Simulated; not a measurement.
## Charge state +1 of H_O in ZnO (P6_3mc)

How does the lattice of ZnO (P6_3mc) respond to H_O at charge +1, and which states lie at the filling edge? The model is a cell of 72 host atoms with 1 O taken out and 1 H put in.

Method: plane-wave PAW DFT, r2SCAN and HSE06; relaxation and single points of a defect supercell at fixed charge in a uniform background.

**1. The structure**

The cell holds 72 atoms: 36 Zn, 35 O and 1 H. Cell: a = 9.705 Å, b = 9.705 Å, c = 10.424 Å, α = 90.0°, β = 90.0°, γ = 120.0°. It derives from ZnO (space group P6_3mc). Nearest the centre at fractional (0.556, 0.444, 0.440): H35 at 0.00 Å, Zn62 at 1.97 Å, Zn30 at 1.97 Å, Zn38 at 1.97 Å, Zn33 at 1.98 Å, O60 at 3.21 Å, O64 at 3.21 Å, O28 at 3.21 Å. The cell carries charge +1.

As a file:

```xyz
72
Lattice="9.7047 0.0000 0.0000 -4.8523 8.4045 0.0000 0.0000 0.0000 10.4244" Properties=species:S:1:pos:R:3 pbc="T T T"
Zn    1.6174    0.9338    2.6083
Zn    0.0000    1.8676    0.0022
O     1.6174    0.9338    4.5862
O     0.0000    1.8676    1.9801
Zn    1.6174    0.9338    7.8205
Zn    0.0000    1.8676    5.2144
O     1.6174    0.9338    9.7984
O     0.0000    1.8676    7.1923
Zn    0.0000    3.7353    2.6083
Zn   -1.6175    4.6692    0.0022
O     0.0000    3.7353    4.5862
O    -1.6175    4.6692    1.9801
Zn    0.0000    3.7353    7.8205
Zn   -1.6175    4.6692    5.2144
O     0.0000    3.7353    9.7984
O    -1.6175    4.6692    7.1923
Zn   -1.6175    6.5369    2.6083
Zn   -3.2349    7.4707    0.0022
O    -1.6175    6.5369    4.5862
O    -3.2349    7.4707    1.9801
Zn   -1.6175    6.5369    7.8205
Zn   -3.2349    7.4707    5.2144
O    -1.6175    6.5369    9.7984
O    -3.2349    7.4707    7.1923
Zn    4.8524    0.9338    2.6083
Zn    3.2349    1.8676    0.0022
O     4.8524    0.9338    4.5862
O     3.2349    1.8676    1.9801
Zn    4.8524    0.9338    7.8205
Zn    3.2349    1.8676    5.2144
O     4.8524    0.9338    9.7984
O     3.2349    1.8676    7.1923
Zn    3.2350    3.7353    2.6083
Zn    1.6174    4.6692    0.0022
H     3.2350    3.7353    4.5862
O     1.6174    4.6692    1.9801
Zn    3.2350    3.7353    7.8205
Zn    1.6174    4.6692    5.2144
O     3.2350    3.7353    9.7984
O     1.6174    4.6692    7.1923
Zn    1.6175    6.5369    2.6083
Zn    0.0000    7.4707    0.0022
O     1.6175    6.5369    4.5862
O     0.0000    7.4707    1.9801
Zn    1.6175    6.5369    7.8205
Zn    0.0000    7.4707    5.2144
O     1.6175    6.5369    9.7984
O     0.0000    7.4707    7.1923
Zn    8.0873    0.9338    2.6083
Zn    6.4698    1.8676    0.0022
O     8.0873    0.9338    4.5862
O     6.4698    1.8676    1.9801
Zn    8.0873    0.9338    7.8205
Zn    6.4698    1.8676    5.2144
O     8.0873    0.9338    9.7984
O     6.4698    1.8676    7.1923
Zn    6.4698    3.7353    2.6083
Zn    4.8523    4.6692    0.0022
O     6.4698    3.7353    4.5862
O     4.8523    4.6692    1.9801
Zn    6.4698    3.7353    7.8205
Zn    4.8523    4.6692    5.2144
O     6.4698    3.7353    9.7984
O     4.8523    4.6692    7.1923
Zn    4.8523    6.5369    2.6083
Zn    3.2349    7.4707    0.0022
O     4.8523    6.5369    4.5862
O     3.2349    7.4707    1.9801
Zn    4.8523    6.5369    7.8205
Zn    3.2349    7.4707    5.2144
O     4.8523    6.5369    9.7984
O     3.2349    7.4707    7.1923
```

Known beforehand: the electronic dielectric constant, (5.30, 5.30, 5.34), and the static one, (10.11, 10.11, 10.97), computed on the host (DFPT, PBEsol).

The cell's shortest repeat is 9.7 Å.

**2. Relaxation, r2SCAN**

Random displacements of about 0.05 Å break the site symmetry at the start, so that the relaxation can reach a distorted minimum if there is one. Forces are taken at one point at (¼, ¼, ¼). The cell holds 1 electron fewer than the neutral one, with a uniform background that keeps it neutral on the whole.

The input, qp1.relax/input.yaml:

```yaml
crystal:
  lattice:
    - [3.23489536, 0.0, 0.0]
    - [-1.61744768, 2.80150156, 0.0]
    - [0.0, 0.0, 5.21220825]
  atoms:
    - { symbol: Zn, position: [0.666667, 0.333333, 0.500418] }
    - { symbol: Zn, position: [0.333333, 0.666667, 0.000418] }
    - { symbol: O, position: [0.666667, 0.333333, 0.879892] }
    - { symbol: O, position: [0.333333, 0.666667, 0.379892] }
  supercell: [3, 3, 2]
  defects: [{ substitution: { at: 34, symbol: H } }]
total_charge: 1
basis:
  ecutwfc: 500
  xc_grid: 2
hamiltonian:
  xc: r2scan
  pseudopotentials: { kind: paw, paw: { folder: soft_1 } }
kpoints:
  mp_grid: { grid: [1, 1, 1], shift: [0.25, 0.25, 0.25] }
scf:
  occupations: { method: fixed }
  max_iter: 60
output:
  forces: true
  charged_corrections:
    epsilon: [5.3, 5.3, 5.34]
    static_epsilon: [10.11, 10.11, 10.97]
    defect_position: [0.555556, 0.444444, 0.439946]
relax:
  f_tol: 0.02
  max_steps: 60
  random_displacement: { amplitude: 0.05, seed: 540 }
checkpoint:
  write: "../qp1.relax.run"
  compress: false
  write_wavefunctions: true
  write_every: 100000
```

Run with:

```
$ dft run input.yaml --threads 32 --pin off --max-ram 84787MiB --backend cuda --events-out ev --progress --plain --runs-dir out --max-vram 78GiB
```

Numbers of over 12 decimals in the logs are rounded to 6 here.

Log:

```text
[... repeated set-up lines and file paths are left out, and long positions are rounded to six places ...]
Engine: dft, aarch64-unknown-linux-gnu
Pseudopotentials: kind: paw
Pseudopotential: Zn, paw, valence charge 12, recommended cutoff 500 eV (meta_gga), soft_1/Zn.paw
Pseudopotential: O, paw, valence charge 6, recommended cutoff 500 eV (meta_gga), soft_1/O.paw
Pseudopotential: H, paw, valence charge 1, recommended cutoff 500 eV (meta_gga), soft_1/H.paw
Functional definition: r2SCAN
  parameter k0 = 0.174
  parameter k1 = 0.065
  parameter a1 = 4.9479
  exchange = r2scan_x(k0 = k0, k1 = k1, a1 = a1)
  correlation = r2scan_c
[...]
Crystal: 72 atoms, lattice volume = 850.248 Å³
Basis set: ecut = 500 eV, 21561 PW (Γ), exchange–correlation on 144×144×160 points (8 copies of the dense FFT grid, shifted against one another)
Bands: 393, of which v1, the nominal top of the filled ones, is band 321 counted from 1 (320 counted from 0)
Symmetry: 1 space group operations
k-points: 1
Non-local potential: Zn, projectors of the file, l = 0: 2, l = 1: 2, l = 2: 3, l = 3: 1
Non-local potential: O, projectors of the file, l = 0: 2, l = 1: 2, l = 2: 1
Non-local potential: H, projectors of the file, l = 0: 2, l = 1: 1
PAW form: soft (Blöchl's): semilocal exchange-correlation on the pseudo side does not see the compensation charge
PAW frozen core: Zn, regenerated for the run's functional (the file was generated under x = pbe(κ = 0.804, μ = 0.219515), c = pbe(β = 0.066725))
PAW frozen core: O, regenerated for the run's functional (the file was generated under x = pbe(κ = 0.804, μ = 0.219515), c = pbe(β = 0.066725))
PAW one-centre angular grid: Zn, 590 points (default); XC on 160 Gauss nodes
PAW one-centre angular grid: O, 302 points (default); XC on 160 Gauss nodes
PAW one-centre angular grid: H, 302 points (default); XC on 160 Gauss nodes
Initial density: superposition of atomic densities (chi_scale 0.1, normalization cell, long waves kept (reshape's long-wave potential 0.46 eV rms))
Initial wavefunctions: pseudopotential atomic-orbital guess
[...]
Functional: x = r2scan, c = r2scan; τ floored in thin density (d = 2e-4 eV/Å³)
SCF iter   1: F=—  HF=-139691.880756 eV  |Δ(HF+E_count)|=         —  Δρ=1.30e-1  dr2=7.59e1  dr2_τ=1.41e0  Hψ=1431
preconditioner: auto → Resta (q_TF=auto, 2.603 Å⁻¹)  ε∞=5.8  [insulator: Δε(μ)=2.733 eV  Ē_g=14.799 eV  n_scr=242 (ndim 8)  ℏωp=32.3 eV  f_vac=0.000  ε∞_Penn≈5.8]
SCF iter   2: F=—  HF=-139671.930155 eV  |Δ(HF+E_count)|=    2.00e1  Δρ=3.10e-2  dr2=7.24e0  dr2_τ=3.29e-1  Hψ=726
[...]
SCF iter  10: F=-139671.083465 eV  HF=-139671.083475 eV  |Δ(HF+E_count)|=   5.77e-6  Δρ=4.02e-5  dr2=9.56e-6  dr2_τ=9.70e-7  Hψ=1325
SCF 1 converged in 10 iterations: F = -139671.083465 eV  dr2 = 9.56e-6
  greatest PAW one-centre occupation: 0.988 electrons in one spin orbital (limit 2), on the Zn atom at site 29 (counted from 0), in its partial waves of l = 2
relax step   1: F+E_penalty+E_count = -139671.08346541 eV  Δ(F+E_penalty+E_count) = +0.000e0 eV  max|allowed force component| = 1.522e0 eV/Å  Δτ_max = 0.0000 Å  (10 SCF iters, dr2 threshold 1.00e-5 eV, accepted)
[... the SCF cycles and remarks between the steps are left out from here to the last step ...]
relax step   2: F+E_penalty+E_count = -139671.93875214 eV  Δ(F+E_penalty+E_count) = -8.553e-1 eV  max|allowed force component| = 8.931e-1 eV/Å  Δτ_max = 0.0512 Å  (6 SCF iters, dr2 threshold 1.00e-4 eV, accepted)
relax step   3: F+E_penalty+E_count = -139672.43561271 eV  Δ(F+E_penalty+E_count) = -4.969e-1 eV  max|allowed force component| = 1.479e-1 eV/Å  Δτ_max = 0.0553 Å  (7 SCF iters, dr2 threshold 4.99e-5 eV, accepted)
relax step   4: F+E_penalty+E_count = -139672.44751339 eV  Δ(F+E_penalty+E_count) = -1.190e-2 eV  max|allowed force component| = 3.561e-2 eV/Å  Δτ_max = 0.0304 Å  (7 SCF iters, dr2 threshold 1.37e-6 eV, accepted)
[...]
SCF iter   1: F=—  HF=-139672.444793 eV  |Δ(HF+E_count)|=         —  Δρ=5.62e-4  dr2=1.29e-3  dr2_τ=5.93e-3  Hψ=889
[...]
SCF iter   7: F=-139672.448635 eV  HF=-139672.448635 eV  |Δ(HF+E_count)|=   4.69e-8  Δρ=1.29e-6  dr2=1.07e-8  dr2_τ=3.41e-10  Hψ=1325
SCF 5 converged in 7 iterations: F = -139672.448635 eV  dr2 = 1.07e-8
relax step   5: F+E_penalty+E_count = -139672.44863513 eV  Δ(F+E_penalty+E_count) = -1.122e-3 eV  max|allowed force component| = 1.626e-2 eV/Å  Δτ_max = 0.0093 Å  (7 SCF iters, accepted)
[...]
NSCF: frozen V_eff on 1 k-points
the band table was solved once a step of the walk had ended and its energy, with any forces and stress, was formed, with the checks that follow a solve (1929 applications of the Hamiltonian). They found nothing against the state; [...]
[...]
iter 1 solved again at ethr=1.87e-12 eV; its pass at ethr=3.10e-3 eV (dr2=1.20e-8 eV) is discarded
SCF iter   1: F=—  HF=-139672.448635 eV  |Δ(HF+E_count)|=         —  Δρ=1.29e-6  dr2=1.07e-8  dr2_τ=3.41e-10  Hψ=1411
[...]
SCF iter   2: F=-139672.448635 eV  HF=-139672.448635 eV  |Δ(HF+E_count)|=   2.56e-9  Δρ=7.43e-7  dr2=4.82e-9  dr2_τ=1.05e-10  Hψ=718
SCF 6 converged in 2 iterations: F = -139672.448635 eV  dr2 = 4.82e-9
[...]
NSCF: frozen V_eff on 1 k-points
the band table was solved once a step of the walk had ended and its energy, with any forces and stress, was formed, with the checks that follow a solve (1503 applications of the Hamiltonian). They found nothing against the state; [...]
SCF converged after 2 iterations
Free energy (F): -139672.448635 eV
Harris-Foulkes:  -139672.448635 eV  (|F-HF|=2.33e-10)
Internal energy: -139672.448635 eV  (E = F + TS)
E sigma→0 (E₀):  -139672.448635 eV
Fermi energy:    6.648283 eV
--- Per-component energies (eV) ---
  E_band       = 813.589802
  E_kinetic    = 11166.183960
  E_local      = -80174.968930  (includes V_loc(G=0)·N_el)
  E_nonlocal   = 31750.402255
  E_hartree    = 30272.966582
  E_xc         = -4972.392116
  E_vxc        = -5381.151022  (∫ρ·V_xc dr)
  E_paw        = -74834.013279  (= ΣΔE_a)
  E_vpaw       = -17409.053822  (= ΣTr[D̂ρ^β])
  E_aug_tail   = 0.011504  (compensation charges beyond the density's cutoff)
  E_vtau       = 316.233781  (kinetic-family band-sum trace: ∫τ·v_τ [+ j·A + Jᵃ·Aᵃ] dr)
  E_ewald      = -52872.946464
  E_core_change = -7.692147  (= ΣΔE_core)
  E_smearing   = -0.000000  (= −TS)
  E_closure    = 0.000000  (closes the sum)
  E_deformation_potential = 14.049221  (in the stress; not in F)
  Σ components = -139672.448635   (vs F -139672.448635, Δ=0.00e0)
--- Forces (eV/Å), atoms counted from 1 ---
  atom   1  Zn     0.00203640     0.00189055     0.00053845
  atom   2  Zn    -0.00463064    -0.00702867    -0.00191152
  [... 4 atoms left out ...]
  [... 66 more lines of this table ...]
  max |Σ_I F_I| component: 3.73e-2 eV/Å
--- Charged-cell corrections in eV (Makov–Payne, q = +1.000 e, ε = [10.110, 10.110, 10.970]) ---
  F (periodic)     = -139672.448635  (uncorrected; the corrections below are reported, never added to it)
  E_corr1          = +0.208502  (monopole, q²α_M/2ε̄L, of the cell on which ε is isotropic)
  F Makov-Payne    = -139672.240133  (F + E_corr1; no measured alignment; for a localised charge, not one spread in a band: unchecked)
  no potential alignment in this run, which stands beside a crystal: run the host's input off dft write-host-input, and read the two finished runs by dft place-levels (neither reads a slab, a wire or a sheet, whose cell leaves a vacuum)
--- Band table (eV) ---
  k-point 0: bands = ["-12.1564", "-12.0454", "-12.0303", "-11.9840", "-11.8886", "-11.8566", "-11.7901", "-11.7714", "-11.7223", [... rest cut ...]
--- Relaxed structure (5 steps of the walk, 5 accepted, 0 SCFs on fresh bases) ---
  F+E_penalty+E_count = -139672.44863513 eV   max|allowed force component| = 1.626e-2 eV/Å
  atoms:
    - { symbol: Zn, position: [0.219865, 0.109886, 0.248730] }
    - { symbol: Zn, position: [0.110359, 0.222526, -0.001044] }
    [... 4 atoms left out ...]
  [... 66 more lines of this table ...]
```

Elapsed: 6.9 s, on 1 × NVIDIA GB200 with 32 threads of Arm Neoverse V2, shared host; peak memory 1.8 GiB.

Step by step:

```tsv
step	energy less that of the first step (eV)	largest force component (eV/Å)
1	0.0000	1.5223
2	-0.8553	0.8931
3	-1.3521	0.1479
4	-1.3640	0.0356
5	-1.3652	0.0163
```

The atoms that moved most (Å, from the sites as typed, ahead of the random displacement, the mean shift of all atoms taken out):

```tsv
atom	dx	dy	dz	length
Zn30	-0.002	-0.084	0.033	0.091
Zn33	0.001	0.004	-0.086	0.086
Zn37	0.002	0.000	0.047	0.047
Zn38	-0.034	0.023	0.015	0.044
O28	-0.001	0.012	0.040	0.042
Zn62	0.030	0.022	0.015	0.040
H35	-0.004	0.029	0.026	0.040
O39	-0.004	0.003	0.037	0.038
```

The largest force component ends at 0.0163 eV/Å, within the tolerance of 0.02 eV/Å. The energy fell by 1.37 eV, counted from the randomly displaced start.

Neighbours of H35 at the end:

```tsv
atom	distance (Å)
Zn38	1.989
Zn62	1.992
Zn30	2.081
Zn33	2.091
O40	3.144
O64	3.151
O32	3.181
O43	3.186
O36	3.186
O67	3.188
O60	3.188
O28	3.205
O11	3.206
O59	3.213
O3	3.242
O27	3.242
```

**3. Single point on the relaxed structure**

Defect states can disperse in a cell of this size, so the energy is taken again at a 2×2×2 shifted mesh, on the relaxed structure. This run also reports how far each state near the gap is spread.

The sampling is now a 2×2×2 shifted mesh.

The input, qp1.semi/input.yaml:

```yaml
crystal:
  checkpoint: "../qp1.relax.run"
  host: checkpoint
total_charge: 1
basis:
  ecutwfc: 500
  xc_grid: 2
hamiltonian:
  xc: r2scan
  pseudopotentials: { kind: paw, paw: { folder: soft_1 } }
kpoints:
  mp_grid: { grid: [2, 2, 2], shift: [0.5, 0.5, 0.5] }
scf:
  occupations: { method: fixed }
  max_iter: 60
output:
  forces: true
  charged_corrections:
    epsilon: [5.3, 5.3, 5.34]
    static_epsilon: [10.11, 10.11, 10.97]
    defect_position: [0.555556, 0.444444, 0.439946]
  eigenvalues: true
  eigenstates: { localisation: true }
checkpoint:
  read: "../qp1.relax.run"
  write: "../qp1.semi.run"
  compress: false
  write_wavefunctions: false
  write_every: 100000
```

Log:

```text
[...]
crystal.checkpoint: the structure is that of <dir>, a `relax` run, at its step 5: its result, under r2scan at a charge of 1 e; 72 atoms read, 0 with a starting moment; crystal.structure_sha256 for this input is
[...]
device memory: the entry about to start is reckoned to put 14.9 GiB on a device that reports 165.2 GiB free (of which the cap on the GPU budget leaves the run 78.0 GiB)
GPU FFT provider: cuFFT
GPU libraries: cuBLAS 13.8.1, cuFFT 12.4.0, cuSOLVER 12.3.2
GPU matrix products: emulated (plane waves: as basis.precision tells), large ones in fixed point in workspaces of 1.00 GiB
Crystal: 72 atoms, lattice volume = 850.248 Å³
Basis set: ecut = 500 eV, 21561 PW (Γ), exchange–correlation on 144×144×160 points (8 copies of the dense FFT grid, shifted against one another)
Bands: 393, of which v1, the nominal top of the filled ones, is band 321 counted from 1 (320 counted from 0)
Symmetry: 1 space group operations
[...]
k-points: 4 of 8 (time reversal used)
[...]
Stability of the state it starts from, as read at its close in the unpolarized treatment: not read negative (Ritz values of 1 − χ₀K, real part plus size of imaginary part, from 1.1 to 1.1, by its mixing steps under no symmetry)
[...]
GPU buffer pool allocated for 414720 grid points (all kernels)
GPU transforms: local potential and band sums: pruned to the plane-wave sphere, on 72×72×80
[...]
SCF iter   7: F=-139671.991677 eV  HF=-139671.991677 eV  |Δ(HF+E_count)|=   2.30e-7  Δρ=2.93e-6  dr2=8.52e-8  dr2_τ=4.72e-9  Hψ=11280
SCF 1 converged in 7 iterations: F = -139671.991677 eV  dr2 = 8.52e-8
[...]
SCF converged after 7 iterations
Free energy (F): -139671.991677 eV
[...]
Internal energy: -139671.991677 eV  (E = F + TS)
E sigma→0 (E₀):  -139671.991677 eV
Fermi energy:    6.777199 eV
[...]
--- Forces (eV/Å), atoms counted from 1 ---
  atom   1  Zn    -0.00547170     0.01028111    -0.01475839
  atom   2  Zn     0.00460835    -0.01178505     0.00272843
  [... 4 atoms left out ...]
  [... 66 more lines of this table ...]
  max |Σ_I F_I| component: 3.68e-2 eV/Å
[...]
F Makov-Payne    = n/a  (the rows are of the electrons' constant alone; dft place-levels tells what screens the charge)
[...]
--- Band table (eV) ---
[...]
```

Wall time 3.4 s (1 × NVIDIA GB200 with 32 threads); peak memory 1.7 GiB; 28 s of CPU time.

Reading the cycles: dr2 is the Hartree energy of the density residual (eV), the measure of convergence; HF is the Harris–Foulkes estimate of the energy, which meets the free energy F at convergence.

Under r2SCAN at a 2×2×2 shifted mesh the largest force component on this structure is 0.02 eV/Å.

From eigenstates.tsv, first k-point; energies on the run's zero. The participation number counts the atoms that a state is spread over, of 72; bands count from 0.

```tsv
spin	band	energy (eV)	occupation	participation	largest share on	share
both	315	6.363	2.00	47.1	O72	0.05
both	316	6.419	2.00	53.9	O47	0.04
both	317	6.437	2.00	49.7	O44	0.03
both	318	6.452	2.00	50.0	O31	0.04
both	319	6.572	2.00	54.7	O55	0.03
both	320	6.657	2.00	51.4	O23	0.04
both	321	9.429	0.00	68.1	Zn62	0.03
both	322	10.118	0.00	51.7	H35	0.05
both	323	10.154	0.00	50.1	H35	0.05
both	324	10.718	0.00	61.5	Zn69	0.03
both	325	10.859	0.00	32.1	H35	0.09
```

Under r2SCAN at the first k-point of a 2×2×2 shifted mesh, the highest filled state is spread over 51 of 72 atoms, and the lowest empty one, 2.77 eV above it, is spread over 68 of 72 atoms.

(Continued in part 2 of 2.)

[Logs are printed without paths, hosts, clocks, repeated set-up lines and the standing remarks that a program may print on its own settings, such as how far it seeks lower states.]

[Hosts, paths, dates, database ids (printed as entryN), source tags and the programs' standing remarks are cut or masked in the printed files.]

[A defect's name tells the site on which it was built; relaxed atoms can leave that site.]

[For some hosts the program warned that the k-mesh of the response run may be too coarse for force constants and the static dielectric constant; such warnings are not shown here.]
